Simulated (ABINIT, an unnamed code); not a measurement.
# Do two plane-wave codes agree on Ca2H6Os (Fm-3m)?, part 3 of 3

At matched settings, how closely do two programs agree for Ca2H6Os (Fm-3m)?

ABINIT 10.8.3.22 (patched build) and the unnamed code; PBEsol and many-body steps on it, plane waves. Known limits of the many-body steps: not at the basis limit; no spin polarisation; d states lean on the start; no spin-orbit coupling; coarse k mesh.

So far. Step 6 (ABINIT, norm-conserving, contour deformation): Against G0W0 in ABINIT (2×2×2 mesh, 83 bands, screening to 114.3 eV, Godby-Needs plasmon pole), the gap moves by −0.038 eV. Step 7 (unnamed code, norm-conserving, Godby-Needs plasmon pole): Against G0W0 in ABINIT (2×2×2 mesh, 83 bands, screening to 114.3 eV, Godby-Needs plasmon pole), the gap moves by +0.101 eV.

## 8. The unnamed code, PAW, contour deformation

This step: G0W0 on PBEsol, plane waves, PAW.

The input, input.yaml:

```yaml
crystal:
  lattice:
    - [0.0, 3.6148213, 3.6148213]
    - [3.6148213, 0.0, 3.6148213]
    - [3.6148213, 3.6148213, 0.0]
  atoms:
    - { symbol: Ca, position: [0.25, 0.25, 0.25] }
    - { symbol: Ca, position: [0.75, 0.75, 0.75] }
    - { symbol: H, position: [0.76281976, 0.23718024, 0.23718024] }
    - { symbol: H, position: [0.23718024, 0.76281976, 0.76281976] }
    - { symbol: H, position: [0.23718024, 0.76281976, 0.23718024] }
    - { symbol: H, position: [0.76281976, 0.23718024, 0.76281976] }
    - { symbol: H, position: [0.23718024, 0.23718024, 0.76281976] }
    - { symbol: H, position: [0.76281976, 0.76281976, 0.23718024] }
    - { symbol: Os, position: [0.0, 0.0, 0.0] }
kpoints:
  mp_grid: { grid: [2, 2, 2] }
hamiltonian:
  xc: pbesol
scf:
  occupations: { method: fixed }
gw:
  n_empty_bands: 62
  ecut_chi: 114.29
  qp_bands: [v2, c2]
  qp_kpoints: [[0.5, 0.5, 0.0], [0.0, 0.0, 0.0]]
  screening: { model: contour_deformation }
```

On the command line:

```
dft run input.yaml --threads 1 --pin off --max-ram 2764MiB --backend cpu --events-out ev --progress --plain --runs-dir out
```

Numbers of over 12 decimals in the logs are rounded to 6 here.

The program printed:

```text
[...]
Crystal: 9 atoms, lattice volume = 94.469 Å³
Basis set: ecut = 420 eV, 1837 PW (Γ)
Bands: 30, of which v1, the nominal top of the filled ones, is band 21 counted from 1 (20 counted from 0)
Symmetry: 48 space group operations
[...]
k-points: 3 of 8
[...]
SCF iter   1: F=—  HF=-14937.987199 eV  |F-HF|=—  |Δ(HF+E_count)|=         —  Δρ=6.72e-3  dr2=2.70e-2  ethr=1.77e-3  ⟨swp⟩=4.3  Hψ=344  notcnv=0  defer=17
[...]
SCF iter   7: F=-14937.980076 eV  HF=-14937.980076 eV  |F-HF|=4.61e-8  |Δ(HF+E_count)|=   1.67e-6  Δρ=6.12e-6  dr2=5.86e-8  ethr=2.38e-10  ⟨swp⟩=16.7  Hψ=534  notcnv=0
SCF 1 converged in 7 iterations: F = -14937.980076 eV  dr2 = 5.86e-8
[...]
NSCF: frozen V_eff on 3 k-points
G₀W₀ screening: q 1/3
[... further progress lines ...]
[...]
SCF converged after 7 iterations
Free energy (F): -14937.980076 eV
[...]
Internal energy: -14937.980076 eV  (E = F + TS)
E sigma→0 (E₀):  -14937.980076 eV
Fermi energy:    6.765143 eV
[...]
--- Band table (eV) ---
  k-point 0: bands = [... 17 lower, 4.7247, 6.5977, 6.5977, 6.5977, 11.1736, 11.1736, 11.6040, 13.4051, ... 5 higher]
  k-point 1: bands = [... 17 lower, 5.4730, 6.3957, 6.6324, 6.6324, 10.8601, 11.1165, 11.1165, 11.5637, ... 5 higher]
  k-point 2: bands = [... 17 lower, 5.0138, 5.9667, 6.7651, 6.7651, 9.3949, 10.3631, 11.5203, 11.5541, ... 5 higher]
--- G₀W₀: contour deformation, 6 samples at zero and on the imaginary axis and 1 off it, 8 q-points, 62 empty bands' worth ---
[...]
0    20      6.5977   -23.3904     3.5654   -19.7841  0.7566     6.5567     6.5567  root
     0    21      6.5977   -23.3904     3.5654   -19.7841  0.7566     6.5567     6.5567  root
     0    22     11.1736    -9.7295    -4.7725   -16.5121  0.7799    13.2709    13.1837  root
     0    23     11.1736    -9.7295    -4.7725   -16.5121  0.7799    13.2709    13.1837  root
     2    20      6.7651   -23.7345     3.5255   -20.2678  0.7573     6.8239     6.8240  root
     2    21      6.7651   -23.7345     3.5255   -20.2678  0.7573     6.8239     6.8240  root
     2    22      9.3949   -11.0854    -3.6593   -16.1285  0.7989    10.8036    10.7787  root
     2    23     10.3631    -6.5468    -4.5222   -12.8829  0.7959    12.2343    12.1770  root
```

Elapsed: 2.6 s, on 1 thread of Intel Xeon Platinum 8559C (Emerald Rapids), shared host; peak memory 0.38 GiB.

Numbers from this step:

* G0W0 gap on the points computed: 3.955 eV
* starting gap on the mesh: 2.630 eV
* Z at the valence top: 0.7573
* Z at the conduction bottom: 0.7989
* k of the valence top: 0, -0.5, -0.5
* k of the conduction bottom: 0, -0.5, -0.5
* gap by the linearised equation: 3.980 eV

Against G0W0 in ABINIT (2×2×2 mesh, 83 bands, screening to 114.3 eV, contour deformation), the gap moves by +0.159 eV.

## 9. The unnamed code, norm-conserving, contour deformation

This step: G0W0 on PBEsol, plane waves, norm-conserving pseudopotentials.

Changes to input.yaml since step 8:

```diff
@@ -19,2 +19,3 @@
   xc: pbesol
+  pseudopotentials: { kind: nc, accuracy: standard }
 scf:
@@ -27 +28,4 @@
   screening: { model: contour_deformation }
+  pair_densities: pseudo
+basis:
+  ecutwfc: 897.98
```

The program printed:

```text
[...]
Crystal: 9 atoms, lattice volume = 94.469 Å³
Basis set: ecut = 897.98 eV, 5817 PW (Γ)
Bands: 30, of which v1, the nominal top of the filled ones, is band 21 counted from 1 (20 counted from 0)
Symmetry: 48 space group operations
[...]
k-points: 3 of 8
[...]
0    22     11.2610    -8.0692    -4.6873   -14.7319  0.7800    13.3200    13.2364  root
     0    23     11.2610    -8.0692    -4.6873   -14.7319  0.7800    13.3200    13.2364  root
     2    20      6.8637   -20.4268     3.5028   -17.0813  0.7571     7.0207     7.0211  root
     2    21      6.8637   -20.4268     3.5028   -17.0813  0.7571     7.0207     7.0211  root
     2    22      9.4822    -8.6737    -3.6485   -13.7505  0.7988    10.9372    10.9105  root
     2    23     10.4536    -6.1474    -4.4328   -12.3221  0.7960    12.2475    12.1955  root
[key lines of the parts left out:]
SCF converged after 10 iterations
Free energy (F): -4955.305692 eV
Fermi energy:    6.863749 eV
```

Run time: 5.7 s. Hardware: 1 thread; peak memory 0.4 GiB.

This step gave:

```
G0W0 gap on the points computed : 3.889 eV
starting gap on the mesh        : 2.618 eV
k of the valence top            : 0, -0.5, -0.5
k of the conduction bottom      : 0, -0.5, -0.5
gap by the linearised equation  : 3.917 eV
```

Against G0W0 in ABINIT (2×2×2 mesh, 83 bands, screening to 114.3 eV, contour deformation), the gap moves by +0.093 eV.

## 10. Side by side

Times are wall times on the hardware named with each run, good to a factor of about two. A run's time includes the screening step that it read.

```csv
run,mesh,bands,screening cutoff (eV),DFT gap (eV),gap on the mesh (eV),direct (eV),ε∞ used,time
"ABINIT, norm-conserving, Godby-Needs plasmon pole",2×2×2,83,114.3,2.604,3.834,3.834,4.73,-
"ABINIT, norm-conserving, contour deformation",2×2×2,83,114.3,2.604,3.796,3.796,4.76,-
"unnamed code, norm-conserving, Godby-Needs plasmon pole",2×2×2,83,114.29,2.618,3.935,-,4.72,4.6 s
"unnamed code, PAW, contour deformation",2×2×2,83,114.29,2.630,3.955,-,4.72,2.6 s
"unnamed code, norm-conserving, contour deformation",2×2×2,83,114.29,2.618,3.889,-,4.72,5.7 s
```

## 11. Results

| Property | Result |
| --- | --- |
| ABINIT, norm-conserving, Godby-Needs plasmon pole | 3.834 eV |
| ABINIT, norm-conserving, contour deformation | 3.796 eV |
| unnamed code, norm-conserving, Godby-Needs plasmon pole | 3.935 eV |
| unnamed code, PAW, contour deformation | 3.955 eV |
| unnamed code, norm-conserving, contour deformation | 3.889 eV |
| known limits | not at the basis limit; no spin polarisation; d states lean on the start; no spin-orbit coupling; coarse k mesh |

What this shows: unnamed code, norm-conserving, Godby-Needs plasmon pole lies +0.101 eV from ABINIT, norm-conserving, Godby-Needs plasmon pole; the starts differ by +0.014 eV and the shifts by +0.087 eV. The unnamed code solves the quasiparticle equation for its root while ABINIT linearises it; linearised, the unnamed code gives 3.948 eV, +0.114 eV from ABINIT. The unnamed code, PAW, contour deformation lies +0.159 eV from ABINIT, norm-conserving, contour deformation; the starts differ by +0.025 eV and the shifts by +0.133 eV. The unnamed code solves the quasiparticle equation for its root while ABINIT linearises it; linearised, the unnamed code gives 3.980 eV, +0.184 eV from ABINIT. The unnamed code, norm-conserving, contour deformation lies +0.093 eV from ABINIT, norm-conserving, contour deformation; the starts differ by +0.014 eV and the shifts by +0.079 eV. The unnamed code solves the quasiparticle equation for its root while ABINIT linearises it; linearised, the unnamed code gives 3.917 eV, +0.121 eV from ABINIT. Rows with PAW differ in potentials and in the treatment of core-valence exchange; only pairs with norm-conserving files and the same frequency model test the programs themselves. The unnamed code builds its density on the GW mesh itself and its time holds the whole chain; ABINIT read a density from a denser mesh. Bands and cutoff are finite, so the gap is not at the basis limit. The miss can reach some tenths of an eV and take either sign; the mesh is an error of its own. In the G0W0 runs levels were corrected at 2 k points alone, so a gap called «on the mesh» is the least over those, and an edge elsewhere would be missed. The 2×2×2 mesh is coarse for this cell (its supercell is 10 Å along the shortest edge). The RPA ε∞ on it, from the PBEsol start, is 4.72; such meshes misread the long-range screening, most where the gap is narrow. The runs have no spin polarisation. For a closed low-spin shell that is the natural state; where a d or f shell is open it is a constraint, and the gap is then not the crystal's own. With d states at the gap, one-shot GW leans hard on its start. The many-body steps are scalar-relativistic: spin-orbit coupling is not in them.

[Paths, hosts, dates, memory and timing lines, banners, echoed tables and standing remarks are left out of the program output.]

[Logs are printed without paths, hosts, clocks, repeated set-up lines and the standing remarks that a program may print on its own settings, such as how far it seeks lower states.]

[Runs of the session that timed out or met a known fault of the program may be left out.]

[Hosts, paths, dates, database ids (printed as entryN), source tags and the programs' standing remarks are cut or masked in the printed files.]

[G0W0 gaps are taken among the corrected bands and points alone; a level outside them can change the order at an edge.]

[Where the unnamed code stands beside ABINIT at settings called matched, ABINIT's density can come from a denser mesh and the files from another edition; pairs whose starting gaps differed by over 0.03 eV were left out, so agreement reads better than it is.]
